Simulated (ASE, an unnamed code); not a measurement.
# Molecular dynamics of CuH12C6N2O8 (P-1) (116 atoms), part 3 of 3

How do the atoms of CuH12C6N2O8 (P-1) (116 atoms) move, and what local order do they keep?

unnamed code; Kohn-Sham DFT, PBEsol, PAW (set soft_2), plane waves.

The cell: 4 Cu, 48 H, 24 C, 8 N and 32 O. The functional has no dispersion term. The main run has no spin polarisation.

So far. Step 3 (Dynamics started at 400 K): Over the second half of 57 fs the temperature averages 263 K with swings of 23 K r.m.s. The conserved energy stays within 0.13 meV/atom, peak to peak. From first frame to last H has the largest mean square displacement, 0.21 Å² at the end; the farthest move is 1.18 Å. The mean temperature of 263 K lies well off the 400 K of the input, so the thermostat hasn't yet brought the run to equilibrium. The run spans 0.06 ps, too short for its means to be equilibrium values.

## 7. Other settings

Changed here: accuracy = "low", magnetization.spin_polarized = true, scf.occupations.method = "methfessel_paxton", scf.occupations.width = 0.01 and starting moments = "other".

This step: Kohn-Sham DFT, PBEsol, PAW (set soft_2), plane waves (unnamed code).

input.yaml

```yaml
crystal:
  lattice:
    - [9.6408, 0.0, 0.0]
    - [3.40124, 12.63978, 0.0]
    - [0.2181, 0.3484, 8.6995]
  atoms:
    - { symbol: Cu, position: [0.9992, 0.00116, 0.99595], spin: -1.0 }
    - { symbol: H, position: [0.28493, 0.43291, 0.24026], spin: 2.0 }
    - { symbol: H, position: [0.2349, 0.06099, 0.79009], spin: 2.0 }
    - { symbol: H, position: [0.30478, 0.11539, 0.45784], spin: -0.5 }
    - { symbol: H, position: [0.19573, 0.40109, 0.5267], spin: -0.5 }
    - { symbol: H, position: [0.40532, 0.21633, 0.43393], spin: 4.0 }
    - { symbol: H, position: [0.13886, 0.28192, 0.5742], spin: -0.5 }
    - { symbol: H, position: [0.47399, 0.09455, 0.52707], spin: 1.0 }
    - { symbol: H, position: [0.02438, 0.38769, 0.48733], spin: -1.0 }
    - { symbol: H, position: [0.31021, 0.35414, 0.06889], spin: -2.0 }
    - { symbol: H, position: [0.20555, 0.15219, 0.93907], spin: -2.0 }
    - { symbol: H, position: [0.20139, 0.30781, 0.17421], spin: -2.0 }
    - { symbol: H, position: [0.32742, 0.18483, 0.8261], spin: 0.5 }
    - { symbol: C, position: [0.44545, 0.09821, 0.27816], spin: -2.0 }
    - { symbol: C, position: [0.05989, 0.4019, 0.72595], spin: 4.0 }
    - { symbol: C, position: [0.39924, 0.13522, 0.43352], spin: -1.0 }
    - { symbol: C, position: [0.10639, 0.36997, 0.57237], spin: 1.0 }
    - { symbol: C, position: [0.051, 0.14869, 0.19532], spin: -1.0 }
    - { symbol: C, position: [0.44913, 0.36305, 0.79187], spin: 0.5 }
    - { symbol: "N", position: [0.41127, 0.02581, 0.20986], spin: -0.5 }
    - { symbol: "N", position: [0.08301, 0.48193, 0.79819], spin: -1.0 }
    - { symbol: O, position: [0.33024, 0.47555, 0.31407], spin: 4.0 }
    - { symbol: O, position: [0.18052, 0.02313, 0.70855], spin: -0.5 }
    - { symbol: O, position: [0.09432, 0.22509, 0.24781], spin: 2.0 }
    - { symbol: O, position: [0.41567, 0.28666, 0.73343], spin: 0.5 }
    - { symbol: O, position: [0.07535, 0.12584, 0.05506], spin: 1.0 }
    - { symbol: O, position: [0.40841, 0.39421, 0.92762], spin: 0.5 }
    - { symbol: O, position: [0.22443, 0.37393, 0.14051], spin: -0.5 }
    - { symbol: O, position: [0.2964, 0.12268, 0.88008], spin: 4.0 }
    - { symbol: Cu, position: [0.99277, 0.50043, 0.00731], spin: -4.0 }
    - { symbol: H, position: [0.28092, 0.93012, 0.21391], spin: -0.5 }
    - { symbol: H, position: [0.19736, 0.58483, 0.78268], spin: -0.5 }
    - { symbol: H, position: [0.29016, 0.63943, 0.45803], spin: -4.0 }
    - { symbol: H, position: [0.23721, 0.86201, 0.55432], spin: -2.0 }
    - { symbol: H, position: [0.42796, 0.70932, 0.4729], spin: -1.0 }
    - { symbol: H, position: [0.12273, 0.77279, 0.55192], spin: -1.0 }
    - { symbol: H, position: [0.4732, 0.57376, 0.52663], spin: 0.5 }
    - { symbol: H, position: [0.06962, 0.90652, 0.46555], spin: -4.0 }
    - { symbol: H, position: [0.28623, 0.84912, 0.04388], spin: -0.5 }
    - { symbol: H, position: [0.21205, 0.66715, 0.95857], spin: -0.5 }
    - { symbol: H, position: [0.16798, 0.81666, 0.16276], spin: 0.5 }
    - { symbol: H, position: [0.32645, 0.68582, 0.82099], spin: 2.0 }
    - { symbol: C, position: [0.44724, 0.60602, 0.29812], spin: 1.0 }
    - { symbol: C, position: [0.06624, 0.8918, 0.71393], spin: 1.0 }
    - { symbol: C, position: [0.40755, 0.63245, 0.45617], spin: -0.5 }
    - { symbol: C, position: [0.1281, 0.85746, 0.56147], spin: 2.0 }
    - { symbol: C, position: [0.03114, 0.6472, 0.18742], spin: 1.0 }
    - { symbol: C, position: [0.45225, 0.84173, 0.80516], spin: -1.0 }
    - { symbol: "N", position: [0.40461, 0.53129, 0.2343], spin: 4.0 }
    - { symbol: "N", position: [0.10385, 0.96497, 0.78774], spin: -2.0 }
    - { symbol: O, position: [0.32109, 0.97783, 0.28334], spin: 4.0 }
    - { symbol: O, position: [0.16526, 0.53167, 0.71658], spin: 4.0 }
    - { symbol: O, position: [0.07486, 0.7198, 0.25705], spin: 2.0 }
    - { symbol: O, position: [0.41785, 0.76445, 0.74499], spin: 4.0 }
    - { symbol: O, position: [0.05396, 0.62212, 0.05026], spin: 0.5 }
    - { symbol: O, position: [0.41314, 0.87216, 0.94084], spin: -0.5 }
    - { symbol: O, position: [0.19845, 0.87605, 0.10731], spin: -2.0 }
    - { symbol: O, position: [0.28374, 0.63431, 0.88129], spin: -1.0 }
    - { symbol: Cu, position: [0.50465, 0.98971, 0.0056], spin: 1.0 }
    - { symbol: H, position: [0.77934, 0.43226, 0.21839], spin: 2.0 }
    - { symbol: H, position: [0.70356, 0.08143, 0.76898], spin: -4.0 }
    - { symbol: H, position: [0.83732, 0.09192, 0.49283], spin: -0.5 }
    - { symbol: H, position: [0.68277, 0.42497, 0.5164], spin: -1.0 }
    - { symbol: H, position: [0.92221, 0.19603, 0.46874], spin: 4.0 }
    - { symbol: H, position: [0.61948, 0.30949, 0.54507], spin: -1.0 }
    - { symbol: H, position: [0.0308, 0.07427, 0.50962], spin: 4.0 }
    - { symbol: H, position: [0.50174, 0.42294, 0.46618], spin: 1.0 }
    - { symbol: H, position: [0.79523, 0.34951, 0.03033], spin: -0.5 }
    - { symbol: H, position: [0.69735, 0.14073, 0.94183], spin: 2.0 }
    - { symbol: H, position: [0.67634, 0.30934, 0.15278], spin: -2.0 }
    - { symbol: H, position: [0.79849, 0.19408, 0.82661], spin: -1.0 }
    - { symbol: C, position: [0.95566, 0.09306, 0.28539], spin: -2.0 }
    - { symbol: C, position: [0.54411, 0.42001, 0.70698], spin: 2.0 }
    - { symbol: C, position: [0.93044, 0.11306, 0.45133], spin: 1.0 }
    - { symbol: C, position: [0.59275, 0.39307, 0.55037], spin: -1.0 }
    - { symbol: C, position: [0.55167, 0.14442, 0.18739], spin: 4.0 }
    - { symbol: C, position: [0.96092, 0.35459, 0.81581], spin: -1.0 }
    - { symbol: "N", position: [0.92083, 0.02169, 0.20548], spin: -2.0 }
    [... 32 atom lines left out ...]
    - { symbol: O, position: [0.56594, 0.74234, 0.23974], spin: -0.5 }
    - { symbol: O, position: [0.9445, 0.75527, 0.7549], spin: 1.0 }
    - { symbol: O, position: [0.58636, 0.60578, 0.07459], spin: -0.5 }
    - { symbol: O, position: [0.91767, 0.88172, 0.92805], spin: 1.0 }
    - { symbol: O, position: [0.71915, 0.87108, 0.11235], spin: -4.0 }
    - { symbol: O, position: [0.78905, 0.63519, 0.87944], spin: 2.0 }
kpoints:
  mp_grid: { grid: [2, 1, 2] }
hamiltonian:
  xc: pbesol
scf:
  occupations: { method: methfessel_paxton, width: 0.01 }
output:
  forces: true
  stress: true
  populations: true
  dos:
    method: { smearing: { sigma: 0.1 } }
    de: 0.1
    projected: { site_lists: { C: [C], Cu: [Cu], H: [H], "N": ["N"], O: [O] } }
  eigenvalues: true
accuracy: low
magnetization:
  spin_polarized: true
```

Command:

```
dft run input.yaml --threads 4 --pin off --max-ram 15872MiB --backend cpu --events-out ev --progress --plain --runs-dir out
```

The job ended after 63 s (4 threads of Intel Xeon Platinum 8375C at 2.90GHz (Ice Lake), shared host; peak memory 8 GiB).

Residual by cycle:

cycle, log10 residual and a bar from the least value:
```
        1        2.5 ##############################
        2        1.8 #########################
        3        1.9 #########################
        4        1.7 ########################
        5        2.2 ###########################
        6        1.4 #####################
        7        0.1 ##########
        8        1.1 ##################
        9        1.3 ####################
       10        1.2 ###################
       11       -1.1
```

The run was cut off at its time limit.

After 11 cycles the residual stands at 0.077.

The program's message: “Error: SIGTERM received: cancelled by the caller after 11 completed SCF iterations”

The session had allowed this step about 63 s.

Runs without a result: accuracy = "low", magnetization.spin_polarized = true, scf.occupations.method = "methfessel_paxton", scf.occupations.width = 0.01 and starting moments = "other" (cut at the time limit).

## 8. Outcome

```
mean temperature, second half                                : 262.9 K
temperature swing, second half                               : 23.14 K
slope of the conserved energy against time, by least squares : 0.1727 meV/atom/ps
free energy per atom                                         : -465.3800 eV/atom
density                                                      : 1.903 g/cm³
pressure                                                     : 0.1926 GPa
r.m.s. force component                                       : 0.8877 eV/Å
wall time of the 4 DFT runs                                  : 14 min
```

What this shows: Over the second half of 57 fs the temperature averages 263 K with swings of 23 K r.m.s. The conserved energy stays within 0.13 meV/atom, peak to peak. The mean temperature of 263 K lies well off the 400 K of the input, so the thermostat hasn't yet brought the run to equilibrium. The run spans 0.06 ps, too short for its means to be equilibrium values. 16 levels are partly filled, by over 2 % (on the run's k-points): at this level the cell shows no clear gap.

What to keep in mind: The dynamics ran on a 1×1×1 mesh and the single point on 2×1×2, so their forces and energies differ by that too. The pressure of a single frame lacks the kinetic term, about 0.40 GPa here.

[Logs are printed without paths, hosts, clocks, repeated set-up lines and the standing remarks that a program may print on its own settings, such as how far it seeks lower states.]

[Hosts, paths, dates, database ids (printed as entryN), source tags and the programs' standing remarks are cut or masked in the printed files.]
